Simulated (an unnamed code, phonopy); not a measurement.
Entries from a set of simulations; values are calculated unless marked as measured.

```xyz
2
Lattice="0.000 2.914 2.914 2.914 0.000 2.914 2.914 2.914 0.000" Properties=species:S:1:pos:R:3 pbc="T T T" subject="InP (F-43m): phonons against volume" method="DFT LDA, scalar-relativistic, plane waves, PAW" program="unnamed code and phonopy 4.10.0" settings_of_one_run="cutoff 420 eV, 12×12×12 k-mesh, fixed occupations, 4×4×4 q-mesh" cost="14 runs, 29 min in all on 4 threads of Arm Neoverse V1, shared host (the runs of this entry)" notes="The database entry behind the starting cell differs from later determinations by our own check (0.1 to 0.3 % short, probably kX units). In doubt: the program warns that the response may not be converged on this k-mesh (unnamed code), which bears on the force constants and all frequencies. The program’s warnings: field response mesh resolution and phonon interpolation lacks quadrupole term. The log warns that the k-mesh is coarse for the response calculation and asks for a check on a denser one." volume_expansion_coefficient_at_300_k="13.41 1e-6/K" isothermal_bulk_modulus_at_300_k="68.08 GPa" c_p_at_300_k="22.61 J/mol-atom/K" grueneisen_parameter_at_300_k="0.606" mean_mode_grueneisen_parameter_at_300_k="0.584"
In    0.000    0.000    0.000
P     1.457    1.457    1.457
```

[Logs are printed without paths, hosts, clocks, repeated set-up lines and the standing remarks that a program may print on its own settings, such as how far it seeks lower states.]

[Hosts, paths, dates, database ids (printed as entryN), source tags and the programs' standing remarks are cut or masked in the printed files.]

[A step with changed settings may run another functional than the one named; its input shows which.]
